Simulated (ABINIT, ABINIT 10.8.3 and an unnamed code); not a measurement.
## Do two plane-wave codes agree on AlGa3N4 (P-43m)?

Aim: repeat a many-body step on AlGa3N4 (P-43m) in a second program.

Calculated with ABINIT 10.8.3 and the unnamed code; PBEsol and many-body steps on it, plane waves.

This is a report of a sequence of runs, with most program output left out.

### 1. Set-up

It takes space group P-43m (No. 215, cubic). The conventional cell has a = 4.472 Å, b = 4.472 Å, c = 4.472 Å, α = 90.00°, β = 90.00°, γ = 90.00°. Nearest to Al lie 4 N at 1.89 Å. Nearest to Ga lie 4 N at 1.95 Å. N has 1 Al at 1.89 Å and 3 Ga at 1.95 Å nearest. Farther neighbours and most contacts between anions are not listed.

The cell and positions are those that the Materials Project relaxed with its own functionals (PBE, PBE+U or r2SCAN), kept fixed.

### 2. Empty states on the mesh, 2×2×2 mesh, 206 bands

This step: ABINIT 10.8.3; DFT, PBEsol, plane waves, norm-conserving pseudopotentials.

The sums over transitions need many empty states on a uniform mesh; this step solves for them.

run.abi reads:

```
acell 3*1.0 Angstrom
rprim 
  4.471685360000 0.000000000000 0.000000000000
  0.000000000000 4.471685360000 0.000000000000
  0.000000000000 0.000000000000 4.471685360000
ntypat 3
znucl 13 31 7
natom 8
typat 1 2 2 2 3 3 3 3
xred 
  0.000000000000 0.000000000000 0.000000000000
  0.500000000000 0.500000000000 0.000000000000
  0.500000000000 0.000000000000 0.500000000000
  0.000000000000 0.500000000000 0.500000000000
  0.755714420000 0.755714420000 0.244285580000
  0.755714420000 0.244285580000 0.755714420000
  0.244285580000 0.755714420000 0.755714420000
  0.244285580000 0.244285580000 0.244285580000
pp_dirpath "pseudos"
pseudos "Al.upf, Ga.upf, N.upf"
ecut 45
ngkpt 2 2 2
nshiftk 1
shiftk 0 0 0
kptopt 1
chksymbreak 0
iscf -2
irdden 1
istwfk *1
nband 206
nbdbuf 18
tolwfr 1e-09
nstep 60
prtvol 0
indata_prefix "in"
outdata_prefix "out"
tmpdata_prefix "tmp"
```

Launch:

```console
$ OMP_NUM_THREADS=1 mpirun -n 4 abinit run.abi > log
```

This step gave:

```yaml
gap: 2.296 eV
k_of_the_valence_top: 0, 0, 0
k_of_the_conduction_bottom: 0, 0, 0
least_direct_gap: 2.296 eV
k_points_computed: 4
lowest_point_of_the_top_converged_band_above_the_valence_top: 70.2220 eV
```

On this mesh the gap is 2.296 eV.

The density comes from a self-consistent run that is not shown.

### 3. Screening, 2×2×2 mesh, 102 bands, screening to 114.3 eV

The RPA dielectric matrix is built and inverted for each q.

This step: RPA screening on PBEsol, plane waves, norm-conserving pseudopotentials.

run.abi, as its differences from that of step 2:

```diff
@@ -26,10 +26,11 @@
 chksymbreak 0
-iscf -2
-irdden 1
 istwfk *1
-nband 206
-nbdbuf 18
-tolwfr 1e-09
-nstep 60
-prtvol 0
+occopt 1
+irdwfk 1
+optdriver 3
+nband 102
+ecuteps 4.2
+inclvkb 2
+awtr 1
+symchi 1
 indata_prefix "in"
```

This step gave:

```
ε∞ with local fields, on this mesh, along the program's q direction : 8.071
the same without local fields                                       : 8.652
plasma frequency                                                    : 36.42 eV
plane waves in the screening matrix                                 : 251
```

Local fields lower ε∞ by 7 %. On a Γ-centred mesh this coarse the value itself is usually too large, while a short band sum pulls it down.

### 4. ABINIT, norm-conserving, Godby-Needs plasmon pole

The self-energy is evaluated for the states that the input lists, and the levels follow from it, in one-shot runs by the linearised quasiparticle equation.

This step: G0W0 on PBEsol, plane waves, norm-conserving pseudopotentials.

run.abi, as its differences from that of step 3:

```diff
@@ -29,8 +29,15 @@
 irdwfk 1
-optdriver 3
+optdriver 4
 nband 102
+gwcalctyp 0
+ecutsigx 45
+symsigma 1
+nkptgw 1
+kptgw 
+  0.0000000000 0.0000000000 0.0000000000
+bdgw 
+  41 47
 ecuteps 4.2
-inclvkb 2
-awtr 1
-symchi 1
+irdscr 1
+ppmodel 1
 indata_prefix "in"
```

This step gave:

```yaml
g0w0_gap_on_the_points_computed: 3.239 eV
starting_gap_on_the_mesh: 2.296 eV
k_of_the_valence_top: 0, 0, 0
k_of_the_conduction_bottom: 0, 0, 0
z_at_the_valence_top: 0.794
z_at_the_conduction_bottom: 0.817
least_direct_g0w0_gap_on_the_computed_points: 3.239 eV
```

The gap on the mesh goes from 2.30 eV to 3.24 eV, a correction of +0.94 eV.

### 5. The unnamed code, norm-conserving, Godby-Needs plasmon pole

This step: unnamed code; G0W0 on PBEsol, plane waves, norm-conserving pseudopotentials.

Now the one-shot GW correction: screening in the RPA, then the self-energy of the levels asked for.

input.yaml reads:

```yaml
crystal:
  lattice:
    - [4.47168536, 0.0, 0.0]
    - [0.0, 4.47168536, 0.0]
    - [0.0, 0.0, 4.47168536]
  atoms:
    - { symbol: Al, position: [0.0, 0.0, 0.0] }
    - { symbol: Ga, position: [0.5, 0.5, 0.0] }
    - { symbol: Ga, position: [0.5, 0.0, 0.5] }
    - { symbol: Ga, position: [0.0, 0.5, 0.5] }
    - { symbol: "N", position: [0.75571442, 0.75571442, 0.24428558] }
    - { symbol: "N", position: [0.75571442, 0.24428558, 0.75571442] }
    - { symbol: "N", position: [0.24428558, 0.75571442, 0.75571442] }
    - { symbol: "N", position: [0.24428558, 0.24428558, 0.24428558] }
kpoints:
  mp_grid: { grid: [2, 2, 2] }
hamiltonian:
  xc: pbesol
  pseudopotentials: { kind: nc, accuracy: stringent }
scf:
  occupations: { method: fixed }
gw:
  n_empty_bands: 59
  ecut_chi: 114.29
  qp_bands: [v2, c2]
  qp_kpoints: [[0.0, 0.0, 0.0]]
  screening: { model: godby_needs }
  pair_densities: pseudo
  plasmon_pole_fit_frequency: 36.4166
basis:
  ecutwfc: 1224.51
```

Launch:

```console
$ dft run input.yaml --threads 4 --pin off --max-ram 7372MiB --backend cpu --events-out ev --progress --plain --runs-dir out
```

The job ended after 6.9 s (4 threads; peak memory 0.83 GiB).

This step gave:

```yaml
g0w0_gap_on_the_points_computed: 3.246 eV
starting_gap_on_the_mesh: 2.276 eV
z_at_the_valence_top: 0.7875
z_at_the_conduction_bottom: 0.8098
k_of_the_valence_top: 0, 0, 0
k_of_the_conduction_bottom: 0, 0, 0
gap_by_the_linearised_equation: 3.251 eV
```

Against G0W0 in ABINIT (2×2×2 mesh, 102 bands, screening to 114.3 eV, Godby-Needs plasmon pole), the gap moves by +0.007 eV.

### 6. The unnamed code, PAW, contour deformation

This step: G0W0 on PBEsol, plane waves, PAW.

input.yaml, as its differences from that of step 5:

```diff
@@ -18,3 +18,2 @@
   xc: pbesol
-  pseudopotentials: { kind: nc, accuracy: stringent }
 scf:
@@ -26,6 +25,2 @@
   qp_kpoints: [[0.0, 0.0, 0.0]]
-  screening: { model: godby_needs }
-  pair_densities: pseudo
-  plasmon_pole_fit_frequency: 36.4166
-basis:
-  ecutwfc: 1224.51
+  screening: { model: contour_deformation }
```

Run time: 3.1 s. Hardware: 4 threads; peak memory 0.5 GiB; 9.3 s of CPU time.

Numbers from this step:

* G0W0 gap on the points computed: 3.331 eV
* starting gap on the mesh: 2.256 eV
* Z at the valence top: 0.7509
* Z at the conduction bottom: 0.7763
* k of the valence top: 0, 0, 0
* k of the conduction bottom: 0, 0, 0
* gap by the linearised equation: 3.362 eV

Against G0W0 in ABINIT (2×2×2 mesh, 102 bands, screening to 114.3 eV, Godby-Needs plasmon pole), the gap moves by +0.092 eV.

### 7. The unnamed code, norm-conserving, contour deformation

This step: G0W0 on PBEsol, plane waves, norm-conserving pseudopotentials.

input.yaml, as its differences from that of step 6:

```diff
@@ -18,2 +18,3 @@
   xc: pbesol
+  pseudopotentials: { kind: nc, accuracy: stringent }
 scf:
@@ -26 +27,4 @@
   screening: { model: contour_deformation }
+  pair_densities: pseudo
+basis:
+  ecutwfc: 1224.51
```

Run time: 6 s. Hardware: 4 threads; peak memory 0.83 GiB; 22 s of CPU time.

This step gave:

```yaml
g0w0_gap_on_the_points_computed: 3.218 eV
starting_gap_on_the_mesh: 2.276 eV
k_of_the_valence_top: 0, 0, 0
k_of_the_conduction_bottom: 0, 0, 0
gap_by_the_linearised_equation: 3.239 eV
```

Against G0W0 in the unnamed code (2×2×2 mesh, 90 bands, screening to 114.29 eV, contour deformation), the gap moves by −0.113 eV.

### 8. The runs together

Times are wall times on the hardware named with each run, good to a factor of about two. A run's time includes the screening step that it read.

```csv
run,mesh,bands,screening cutoff (eV),DFT gap (eV),gap on the mesh (eV),direct (eV),ε∞ used,time
"ABINIT, norm-conserving, Godby-Needs plasmon pole",2×2×2,102,114.3,2.296,3.239,3.239,8.07,-
"unnamed code, norm-conserving, Godby-Needs plasmon pole",2×2×2,102,114.29,2.276,3.246,-,8.43,6.9 s
"unnamed code, PAW, contour deformation",2×2×2,90,114.29,2.256,3.331,-,8.57,3.1 s
"unnamed code, norm-conserving, contour deformation",2×2×2,102,114.29,2.276,3.218,-,8.43,6 s
```

### 9. Outcome

```json
{
 "ABINIT, norm-conserving, Godby-Needs plasmon pole": "3.239 eV",
 "unnamed code, norm-conserving, Godby-Needs plasmon pole": "3.246 eV",
 "unnamed code, PAW, contour deformation": "3.331 eV",
 "unnamed code, norm-conserving, contour deformation": "3.218 eV",
 "known limits": "not at the basis limit; no spin-orbit coupling; coarse k mesh"
}
```

**Reading.** The unnamed code, norm-conserving, Godby-Needs plasmon pole lies +0.007 eV from ABINIT, norm-conserving, Godby-Needs plasmon pole; the starts differ by −0.020 eV and the shifts by +0.027 eV. The unnamed code solves the quasiparticle equation for its root while ABINIT linearises it; linearised, the unnamed code gives 3.251 eV, +0.012 eV from ABINIT. The unnamed code, PAW, contour deformation lies +0.092 eV from ABINIT, norm-conserving, Godby-Needs plasmon pole; the starts differ by −0.040 eV and the shifts by +0.132 eV. The unnamed code solves the quasiparticle equation for its root while ABINIT linearises it; linearised, the unnamed code gives 3.362 eV, +0.123 eV from ABINIT. The unnamed code, norm-conserving, contour deformation lies −0.021 eV from ABINIT, norm-conserving, Godby-Needs plasmon pole; the starts differ by −0.020 eV and the shifts by −0.002 eV. The unnamed code solves the quasiparticle equation for its root while ABINIT linearises it; linearised, the unnamed code gives 3.239 eV, +0.0004 eV from ABINIT. Rows with PAW differ in potentials and in the treatment of core-valence exchange; only pairs with norm-conserving files and the same frequency model test the programs themselves. The unnamed code builds its density on the GW mesh itself and its time holds the whole chain; ABINIT read a density from a denser mesh. Bands and cutoff are finite, so the gap is not at the basis limit. The miss can reach some tenths of an eV and take either sign; the mesh is an error of its own. In the G0W0 runs levels were corrected at 1 k point alone, so a gap called «on the mesh» is the least over those, and an edge elsewhere would be missed. Mesh or cutoff lie under what a gap needs, so these runs test behaviour and cost; their gaps are not to be quoted. The 2×2×2 mesh is coarse for this cell (its supercell is 9 Å along the shortest edge). The RPA ε∞ on it, from the PBEsol start, is 8.43; such meshes misread the long-range screening, most where the gap is narrow. The many-body steps are scalar-relativistic: spin-orbit coupling is not in them.

[Paths, hosts, dates, memory and timing lines, banners, echoed tables and standing remarks are left out of the program output.]

[Logs are printed without paths, hosts, clocks, repeated set-up lines and the standing remarks that a program may print on its own settings, such as how far it seeks lower states.]

[Runs of the session that timed out or met a known fault of the program may be left out.]

[Hosts, paths, dates, database ids (printed as entryN), source tags and the programs' standing remarks are cut or masked in the printed files.]

[G0W0 gaps are taken among the corrected bands and points alone; a level outside them can change the order at an edge.]

[Where the unnamed code stands beside ABINIT at settings called matched, ABINIT's density can come from a denser mesh and the files from another edition; pairs whose starting gaps differed by over 0.03 eV were left out, so agreement reads better than it is.]
